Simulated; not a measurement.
# SiO2 (R32): the gap under strain at three levels, part 4 of 4

Wanted: gap changes of SiO2 (R32) under several strains (per length; ions relaxed at each).

A semilocal functional, HSE06 and G0W0, plane waves, PAW. Known limits of the many-body steps: not at the basis limit; coarse k mesh.

So far. Step 17 (Uniaxial along z +0.5 %: HSE06): The gap stands +1.92 eV against LDA. Step 19 (Biaxial in xy -3.0 %: LDA): The gap is direct, at Γ.

### 20. Biaxial in xy -3.0 %: G0W0

This step: G0W0 on LDA, plane waves, PAW; PAW set soft_1.

Contents of input.yaml:

```yaml
crystal:
  lattice:
    - [3.8563049334, 2.2264386914, 2.6165425814]
    - [-3.8563049334, 2.2264386914, 2.6165425814]
    - [0.0, -4.4528773828, 2.6165425814]
  atoms:
    - { symbol: Si, position: [0.7192567484, 0.2807432516, 0.5] }
    - { symbol: Si, position: [0.5, 0.7192567484, 0.2807432516] }
    - { symbol: Si, position: [0.2807432516, 0.5, 0.7192567484] }
    - { symbol: O, position: [0.3028774819, 0.6971225181, 0.5] }
    - { symbol: O, position: [0.5, 0.3028774819, 0.6971225181] }
    - { symbol: O, position: [0.6971225181, 0.5, 0.3028774819] }
    - { symbol: O, position: [0.0, 0.3244751204, 0.6755248796] }
    - { symbol: O, position: [0.6755248796, 0.0, 0.3244751204] }
    - { symbol: O, position: [0.3244751204, 0.6755248796, 0.0] }
kpoints:
  mp_grid: { grid: [2, 2, 2] }
hamiltonian:
  xc: lda
  pseudopotentials: { kind: paw, paw: { folder: soft_1 }, xc_functional: pbe }
scf:
  occupations: { method: fixed }
gw:
  n_empty_bands: 538
  ecut_chi: 140
  qp_bands: [v3, c3]
  qp_kpoints: band_edges
  screening: { model: contour_deformation }
```

On the command line:

```bash
dft run input.yaml --threads 3 --pin off --max-ram 92160MiB --backend cuda --events-out ev --progress --plain --runs-dir out --devices 1 --max-vram 13GiB
```

Numbers of over 12 decimals in the logs are rounded to 6 here.

The program printed:

```text
GPUs: using 1 of 1 available (devices: 1).
[...]
GPU FFT provider: cuFFT
GPU libraries: cuBLAS 13.8.2, cuFFT 12.4.0, cuSOLVER 12.3.4
Crystal: 9 atoms, lattice volume = 134.791 Å³
Basis set: ecut = 420 eV, 2643 PW (Γ)
Bands: 33, of which v1, the nominal top of the filled ones, is band 24 counted from 1 (23 counted from 0)
Symmetry: 6 space group operations
[...]
k-points: 4 of 8
[...]
1    23      0.2283   -26.6297     4.0582   -20.7428  0.8049    -1.6295    -1.6004  root
[...]
3    24     -0.3426   -26.0173     4.0652   -20.0675  0.8034    -2.2599    -2.2271  root
     3    25      9.1179    -4.4783    -2.9367    -8.8018  0.8742    10.5165    10.5047  root
     3    26      9.4323    -5.9260    -3.2119   -10.8016  0.8628    11.1142    11.0960  root
     3    27     10.0029    -8.4340    -4.0928   -14.6772  0.8494    12.1867    12.1533  root
[key lines of the parts left out:]
SCF converged after 9 iterations
Free energy (F): -5167.717524 eV
Fermi energy:    0.543218 eV
```

The job ended after 11 s (1 × NVIDIA H100 80GB HBM3 (shared by 6 runs) with 3 threads of AMD EPYC 7R13 (Zen 3), shared host; peak memory 1.3 GiB).

Numbers from this step:

| Property | Result |
| --- | --- |
| bands summed | 562 |
| RPA ε∞ on this mesh (eigenvalues) | 2.117, 2.117, 2.178 |
| plane waves in the screening matrix | 497 |
| G0W0 gap on the mesh | 8.748 eV |
| k of the valence top | 0, 0, 0 |
| k of the conduction bottom | 0, 0, 0 |
| starting gap on the mesh | 5.548 eV |
| least direct G0W0 gap on the computed points | 8.748 eV |

The gap on the mesh goes from 5.55 eV to 8.75 eV, a correction of +3.20 eV. Between the two edge states, bare exchange in place of the xc potential would open the gap by 10.33 eV, and correlation takes back 7.13 eV.

### 21. Biaxial in xy -3.0 %: HSE06

This step: DFT, HSE06, plane waves, PAW; PAW set soft_1.

input.yaml, as its differences from that of step 20:

```diff
@@ -16,13 +16,19 @@
 kpoints:
-  mp_grid: { grid: [2, 2, 2] }
+  mp_grid: { grid: [4, 4, 4] }
+  band_path:
+    path:
+      - [0.0, 0.0, 0.0]
+      - [0.5, 0.0, 0.0]
+      - [0.5, -0.5, 0.5]
+      - [0.38325066, -0.61674934, 0.38325066]
+      - [0.5, -0.5, 0.0]
+      - [0.19162533, 0.19162533, 0.19162533]
+    npoints: 1
 hamiltonian:
-  xc: lda
-  pseudopotentials: { kind: paw, paw: { folder: soft_1 }, xc_functional: pbe }
+  xc: hse06
+  pseudopotentials: { kind: paw, paw: { folder: soft_1 } }
 scf:
   occupations: { method: fixed }
-gw:
-  n_empty_bands: 538
-  ecut_chi: 140
-  qp_bands: [v3, c3]
-  qp_kpoints: band_edges
-  screening: { model: contour_deformation }
+  n_extra_bands: 7
+output:
+  eigenvalues: true
```

The program printed:

```text
[...]
GPUs: using 1 of 1 available (devices: 1).
[...]
GPU FFT provider: cuFFT
GPU libraries: cuBLAS 13.8.2, cuFFT 12.4.0, cuSOLVER 12.3.4
Crystal: 9 atoms, lattice volume = 134.791 Å³
Basis set: ecut = 420 eV, 2643 PW (Γ)
Bands: 31, of which v1, the nominal top of the filled ones, is band 24 counted from 1 (23 counted from 0)
Symmetry: 6 space group operations
[...]
k-points: 13 of 64 (time reversal used)
[...]
Fermi energy:    -0.461845 eV
[...]
--- Band table (eV; the first three rows and the last of 13) ---
  k-point 0: bands = [... 20 lower, -1.5236, -0.8718, -0.8718, -0.4618, 7.0413, 10.4363, 11.1539, 11.3344, ... 3 higher]
  k-point 1: bands = [... 20 lower, -1.5083, -1.2024, -0.7469, -0.5850, 7.6332, 10.0177, 11.0728, 11.5023, ... 3 higher]
  k-point 2: bands = [... 20 lower, -1.5508, -1.4040, -0.7990, -0.5812, 8.7861, 9.1727, 10.5633, 11.4159, ... 3 higher]
  k-point 12: bands = [... 20 lower, -1.7004, -1.6338, -1.3914, -1.3914, 10.0732, 10.5169, 11.2818, 11.2818, ... 3 higher]
[key lines of the parts left out:]
Free energy (F): -5322.972271 eV
```

It took 20 s on 1 × NVIDIA H100 80GB HBM3 (shared by 6 runs) with 3 threads; peak memory 1.3 GiB.

Numbers from this step:

```
gap                  : 7.503 eV
valence top at       : Γ
conduction bottom at : Γ
least direct gap     : 7.503 eV
```

The gap stands +1.95 eV against LDA.

### 22. Uniaxial along x -2.0 %: relaxing the ions

This step: DFT, LDA, plane waves, PAW; PAW set soft_1.

The cell differs from the one that the last finished run ended in (a 5.165 → 5.224 Å, b 5.165 → 5.224 Å, c 5.165 → 5.284 Å, α 96.6 → 97.7°, β 96.6 → 97.7°).

Contents of input.yaml:

```yaml
crystal:
  lattice:
    - [3.8960606544, 2.29529762, 2.6165425814]
    - [-3.8960606544, 2.29529762, 2.6165425814]
    - [0.0, -4.59059524, 2.6165425814]
  atoms:
    - { symbol: Si, position: [0.7150947526, 0.2849052474, 0.5] }
    - { symbol: Si, position: [0.5, 0.7150947526, 0.2849052474] }
    - { symbol: Si, position: [0.2849052474, 0.5, 0.7150947526] }
    - { symbol: O, position: [0.3097447539, 0.6902552461, 0.5] }
    - { symbol: O, position: [0.5, 0.3097447539, 0.6902552461] }
    - { symbol: O, position: [0.6902552461, 0.5, 0.3097447539] }
    - { symbol: O, position: [0.0, 0.3350585944, 0.6649414056] }
    - { symbol: O, position: [0.6649414056, 0.0, 0.3350585944] }
    - { symbol: O, position: [0.3350585944, 0.6649414056, 0.0] }
kpoints:
  mp_grid: { grid: [4, 4, 4] }
hamiltonian:
  xc: lda
  pseudopotentials: { kind: paw, paw: { folder: soft_1 }, xc_functional: pbe }
scf:
  occupations: { method: fermi_dirac, width: 0.02 }
relax:
  f_tol: 0.01
```

The program printed:

```text
GPUs: using 1 of 1 available (devices: 1).
[...]
GPU FFT provider: cuFFT
GPU libraries: cuBLAS 13.8.2, cuFFT 12.4.0, cuSOLVER 12.3.4
Crystal: 9 atoms, lattice volume = 140.392 Å³
Basis set: ecut = 420 eV, 2763 PW (Γ)
Bands: 33, of which v1, the nominal top of the filled ones, is band 24 counted from 1 (23 counted from 0)
Symmetry: 2 space group operations
[...]
k-points: 24 of 64 (time reversal used)
[...]
atoms:
    - { symbol: Si, position: [0.717981, 0.282019, 0.5] }
    - { symbol: Si, position: [0.496181, 0.714896, 0.283522] }
    - { symbol: Si, position: [0.285104, 0.503819, 0.716478] }
    - { symbol: O, position: [0.305571, 0.694429, 0.5] }
    - { symbol: O, position: [0.506525, 0.312529, 0.695526] }
    - { symbol: O, position: [0.687471, 0.493475, 0.304474] }
    - { symbol: O, position: [0.00435393, 0.331260, 0.664482] }
    - { symbol: O, position: [0.668740, -0.00435393, 0.335518] }
    - { symbol: O, position: [0.328073, 0.671927, 0.0] }
[key lines of the parts left out:]
SCF converged after 5 iterations
Free energy (F): -5167.804379 eV
Fermi energy:    2.945911 eV
```

Wall time 6.2 s (1 × NVIDIA H100 80GB HBM3 (shared by 6 runs) with 3 threads); peak memory 0.93 GiB.

Step by step:

| step | energy less that of the first step (eV) | largest force component (eV/Å) |
| --- | --- | --- |
| 1 | 0.0000 | 0.8400 |
| 2 | -0.0235 | 0.4874 |
| 3 | -0.0425 | 0.0346 |
| 4 | -0.0426 | 0.0029 |

The run keeps the 2 symmetry operations that it works with, so distortions that break them were not tested.

The atoms that moved most (Å):

| atom | dx | dy | dz | length |
| --- | --- | --- | --- | --- |
| O9 | -0.054 | 0.000 | 0.000 | 0.054 |
| O6 | 0.015 | 0.003 | -0.038 | 0.041 |
| O5 | 0.015 | -0.003 | 0.038 | 0.041 |
| O4 | -0.033 | 0.000 | 0.000 | 0.033 |
| O7 | 0.032 | 0.003 | 0.000 | 0.032 |
| O8 | 0.032 | -0.003 | 0.000 | 0.032 |
| Si1 | 0.022 | 0.000 | 0.000 | 0.022 |
| Si2 | -0.014 | -0.003 | -0.014 | 0.020 |

### 23. Uniaxial along x -2.0 %: LDA

Contents of input.yaml:

```yaml
crystal:
  lattice:
    - [3.8960606544, 2.29529762, 2.6165425814]
    - [-3.8960606544, 2.29529762, 2.6165425814]
    - [0.0, -4.59059524, 2.6165425814]
  atoms:
    - { symbol: Si, position: [0.7179812758, 0.2820187242, 0.5] }
    - { symbol: Si, position: [0.4961808557, 0.7148964954, 0.2835219099] }
    - { symbol: Si, position: [0.2851035046, 0.5038191443, 0.7164780901] }
    - { symbol: O, position: [0.3055712689, 0.6944287311, 0.5] }
    - { symbol: O, position: [0.5065253686, 0.3125294415, 0.69552641] }
    - { symbol: O, position: [0.6874705585, 0.4934746314, 0.30447359] }
    - { symbol: O, position: [0.0043539251, 0.3312598993, 0.6644815655] }
    - { symbol: O, position: [0.6687401007, -0.0043539251, 0.3355184345] }
    - { symbol: O, position: [0.328073142, 0.671926858, 0.0] }
kpoints:
  mp_grid: { grid: [4, 4, 4] }
  band_path:
    path:
      - [0.0, 0.0, 0.0]
      - [0.5, 0.0, 0.0]
      - [0.5, -0.5, 0.5]
      - [0.38325066, -0.61674934, 0.38325066]
      - [0.5, -0.5, 0.0]
      - [0.19162533, 0.19162533, 0.19162533]
    npoints: 1
hamiltonian:
  xc: lda
  pseudopotentials: { kind: paw, paw: { folder: soft_1 }, xc_functional: pbe }
scf:
  occupations: { method: fermi_dirac, width: 0.02 }
  n_extra_bands: 7
output:
  eigenvalues: true
  forces: true
  stress: true
```

The program printed:

```text
[...]
GPUs: using 1 of 1 available (devices: 1).
[...]
GPU FFT provider: cuFFT
GPU libraries: cuBLAS 13.8.2, cuFFT 12.4.0, cuSOLVER 12.3.4
Crystal: 9 atoms, lattice volume = 140.392 Å³
Basis set: ecut = 420 eV, 2763 PW (Γ)
Bands: 31, of which v1, the nominal top of the filled ones, is band 24 counted from 1 (23 counted from 0)
Symmetry: 2 space group operations
[...]
k-point 0: bands = [... 20 lower, -0.7125, -0.2238, -0.2031, 0.1499, 5.7280, 9.1728, 9.3472, 9.5653, ... 3 higher]
  k-point 1: bands = [... 20 lower, -0.7323, -0.5241, -0.0561, 0.0692, 6.2900, 8.7169, 9.3051, 9.7795, ... 3 higher]
  k-point 2: bands = [... 20 lower, -0.7719, -0.6540, -0.0990, 0.0959, 7.3545, 7.8204, 8.9747, 9.7279, ... 3 higher]
  k-point 23: bands = [... 20 lower, -0.8923, -0.8817, -0.6678, -0.6428, 8.7203, 9.1103, 9.5516, 9.5681, ... 3 higher]
[key lines of the parts left out:]
SCF converged after 10 iterations
Free energy (F): -5167.804379 eV
Fermi energy:    2.945901 eV
P = ⅓ Tr σ = 0.3058 GPa (3.058 kbar)
```

Run time: 4.3 s. Hardware: 1 × NVIDIA H100 80GB HBM3 (shared by 6 runs) with 3 threads; peak memory 0.92 GiB.

This step gave:

```yaml
pressure: 0.3058 GPa
gap: 5.578 eV
valence_top_at: Γ
conduction_bottom_at: Γ
least_direct_gap: 5.578 eV
```

The gap is direct, at Γ.

### 24. Uniaxial along x -2.0 %: G0W0

This step: G0W0 on LDA, plane waves, PAW; PAW set soft_1.

input.yaml, the sections that differ from step 23:

```yaml
kpoints:
  mp_grid: { grid: [2, 2, 2] }
scf:
  occupations: { method: fixed }
gw:
  n_empty_bands: 538
  ecut_chi: 140
  qp_bands: [v3, c3]
  qp_kpoints: band_edges
  screening: { model: contour_deformation }
# crystal, hamiltonian: as in step 23
# output: removed
```

The program printed:

```text
GPUs: using 1 of 1 available (devices: 1).
[...]
GPU FFT provider: cuFFT
GPU libraries: cuBLAS 13.8.2, cuFFT 12.4.0, cuSOLVER 12.3.4
Crystal: 9 atoms, lattice volume = 140.392 Å³
Basis set: ecut = 420 eV, 2763 PW (Γ)
Bands: 33, of which v1, the nominal top of the filled ones, is band 24 counted from 1 (23 counted from 0)
Symmetry: 2 space group operations
[...]
k-points: 6 of 8
[...]
1    23     -0.0939   -26.5692     4.0427   -20.6919  0.8043    -1.9583    -1.9285  root
[...]
5    24     -0.6382   -25.9906     4.0441   -20.0560  0.8030    -2.5620    -2.5286  root
     5    25      8.7218    -4.1448    -2.8304    -8.3086  0.8774    10.0660    10.0552  root
     5    26      9.1122    -5.7075    -3.1465   -10.4987  0.8644    10.7748    10.7569  root
     5    27      9.5539    -8.5351    -4.0397   -14.7349  0.8489    11.7481    11.7139  root
[key lines of the parts left out:]
SCF converged after 10 iterations
Free energy (F): -5167.774426 eV
Fermi energy:    0.155185 eV
```

Elapsed: 11 s, on 1 × NVIDIA H100 80GB HBM3 (shared by 6 runs) with 3 threads; peak memory 1.4 GiB; 15 s of CPU time.

Numbers from this step:

```
bands summed                                 : 562
RPA ε∞ on this mesh (eigenvalues)            : 2.080, 2.091, 2.139
plane waves in the screening matrix          : 521
G0W0 gap on the mesh                         : 8.797 eV
k of the valence top                         : 0, 0, 0
k of the conduction bottom                   : 0, 0, 0
starting gap on the mesh                     : 5.574 eV
least direct G0W0 gap on the computed points : 8.797 eV
```

The gap on the mesh goes from 5.57 eV to 8.80 eV, a correction of +3.22 eV. Between the two edge states, bare exchange in place of the xc potential would open the gap by 10.28 eV, and correlation takes back 7.06 eV.

### 25. Uniaxial along x -2.0 %: HSE06

This step: DFT, HSE06, plane waves, PAW; PAW set soft_1.

input.yaml, as its differences from that of step 24:

```diff
@@ -16,13 +16,23 @@
 kpoints:
-  mp_grid: { grid: [2, 2, 2] }
+  mp_grid: { grid: [4, 4, 4] }
+  band_path:
+    path:
+      - [0.0, 0.0, 0.0]
+      - [0.5, 0.0, 0.0]
+      - [0.5, -0.5, 0.5]
+      - [0.38325066, -0.61674934, 0.38325066]
+      - [0.5, -0.5, 0.0]
+      - [0.19162533, 0.19162533, 0.19162533]
+    npoints: 1
 hamiltonian:
-  xc: lda
-  pseudopotentials: { kind: paw, paw: { folder: soft_1 }, xc_functional: pbe }
+  xc: hse06
+  pseudopotentials: { kind: paw, paw: { folder: soft_1 } }
 scf:
   occupations: { method: fixed }
-gw:
-  n_empty_bands: 538
-  ecut_chi: 140
-  qp_bands: [v3, c3]
-  qp_kpoints: band_edges
-  screening: { model: contour_deformation }
+  n_extra_bands: 7
+output:
+  eigenvalues: true
+  write_density: true
+  write_potential: true
+  elf: true
+  volumetric_format: npy
```

The program printed:

```text
[...]
GPUs: using 1 of 1 available (devices: 1).
[...]
GPU FFT provider: cuFFT
GPU libraries: cuBLAS 13.8.2, cuFFT 12.4.0, cuSOLVER 12.3.4
Crystal: 9 atoms, lattice volume = 140.392 Å³
Basis set: ecut = 420 eV, 2763 PW (Γ)
Bands: 31, of which v1, the nominal top of the filled ones, is band 24 counted from 1 (23 counted from 0)
Symmetry: 2 space group operations
[...]
k-points: 24 of 64 (time reversal used)
[...]
Fermi energy:    -0.846438 eV
[...]
--- Band table (eV; the first three rows and the last of 24) ---
  k-point 0: bands = [... 20 lower, -1.7661, -1.2361, -1.2155, -0.8464, 6.6562, 10.2131, 10.6285, 10.8568, ... 3 higher]
  k-point 1: bands = [... 20 lower, -1.7809, -1.5458, -1.0666, -0.9336, 7.2308, 9.7471, 10.5503, 11.0510, ... 3 higher]
  k-point 2: bands = [... 20 lower, -1.8167, -1.6941, -1.1169, -0.9077, 8.3970, 8.7207, 10.1901, 10.9488, ... 3 higher]
  k-point 23: bands = [... 20 lower, -1.9386, -1.8910, -1.7064, -1.6806, 9.6185, 10.1681, 10.8228, 10.8446, ... 3 higher]
[key lines of the parts left out:]
Free energy (F): -5323.064382 eV
```

Run time: 36 s. Hardware: 1 × NVIDIA H100 80GB HBM3 (shared by 6 runs) with 3 threads; peak memory 1.4 GiB.

Numbers from this step:

* gap: 7.503 eV
* valence top at: Γ
* conduction bottom at: Γ
* least direct gap: 7.503 eV

The gap stands +1.92 eV against LDA.

### 26. Gaps under strain

Gaps in eV; G0W0 is the start's gap plus the shift on one mesh and one count of bands for all cells.

| strain | LDA | G0W0@LDA | HSE06 | change, LDA | change, G0W0@LDA | change, HSE06 |
| --- | --- | --- | --- | --- | --- | --- |
| unstrained | 5.55 | 8.78 | 7.46 | - | - | - |
| hydrostatic -0.5 % | 5.59 | 8.80 | 7.50 | +0.039 | +0.025 | +0.039 |
| hydrostatic -4.0 % | 5.37 | 8.54 | 7.35 | −0.178 | −0.242 | −0.112 |
| uniaxial along z +0.5 % | 5.52 | 8.76 | 7.44 | −0.025 | −0.020 | −0.026 |
| biaxial in xy -3.0 % | 5.55 | 8.75 | 7.50 | +0.006 | −0.032 | +0.039 |
| uniaxial along x -2.0 % | 5.58 | 8.80 | 7.50 | +0.032 | +0.017 | +0.038 |

### 27. Outcome

| Quantity | Value |
| --- | --- |
| unstrained | LDA 5.55, G0W0@LDA 8.78, HSE06 7.46 eV |
| hydrostatic -0.5 % | LDA 5.59, G0W0@LDA 8.80, HSE06 7.50 eV |
| hydrostatic -4.0 % | LDA 5.37, G0W0@LDA 8.54, HSE06 7.35 eV |
| uniaxial along z +0.5 % | LDA 5.52, G0W0@LDA 8.76, HSE06 7.44 eV |
| biaxial in xy -3.0 % | LDA 5.55, G0W0@LDA 8.75, HSE06 7.50 eV |
| uniaxial along x -2.0 % | LDA 5.58, G0W0@LDA 8.80, HSE06 7.50 eV |

**Reading.** Hydrostatic -0.5 %: the G0W0@LDA gap changes by under 0.03 eV, which these settings can't resolve. Hydrostatic -4.0 %: the G0W0@LDA gap changes by −0.24 eV. Uniaxial along z +0.5 %: the G0W0@LDA gap changes by under 0.03 eV, which these settings can't resolve. Biaxial in xy -3.0 %: the G0W0@LDA gap changes by −0.03 eV. The slope for hydrostatic strain is +0.060 eV for each per cent, between hydrostatic -4.0 % and unstrained. LDA misses the unstrained G0W0@LDA gap by −3.23 eV but its changes by 0.064 eV at most. HSE06 misses the unstrained G0W0@LDA gap by −1.32 eV but its changes by 0.129 eV at most. Levels are read on the mesh, at the zone's corners and at the band edges found on the unstrained path, so a valley that moves off them is missed. The count of screening plane waves jumps between cells, which leaves noise of a few hundredths of an eV in G0W0. The 2×2×2 mesh is coarse for this cell (its supercell is 11 Å along the shortest edge). The RPA ε∞ on it, from the LDA start, is 2.07 and 2.12; such meshes misread the long-range screening, most where the gap is narrow.

[Paths, hosts, dates, memory and timing lines, banners, echoed tables and standing remarks are left out of the program output.]

[Logs are printed without paths, hosts, clocks, repeated set-up lines and the standing remarks that a program may print on its own settings, such as how far it seeks lower states.]

[Runs of the session that timed out or met a known fault of the program may be left out.]

[Cells called generated may have been cut or substituted from an entry of the Crystallography Open Database or the Materials Project.]

[Hosts, paths, dates, database ids (printed as entryN), source tags and the programs' standing remarks are cut or masked in the printed files.]
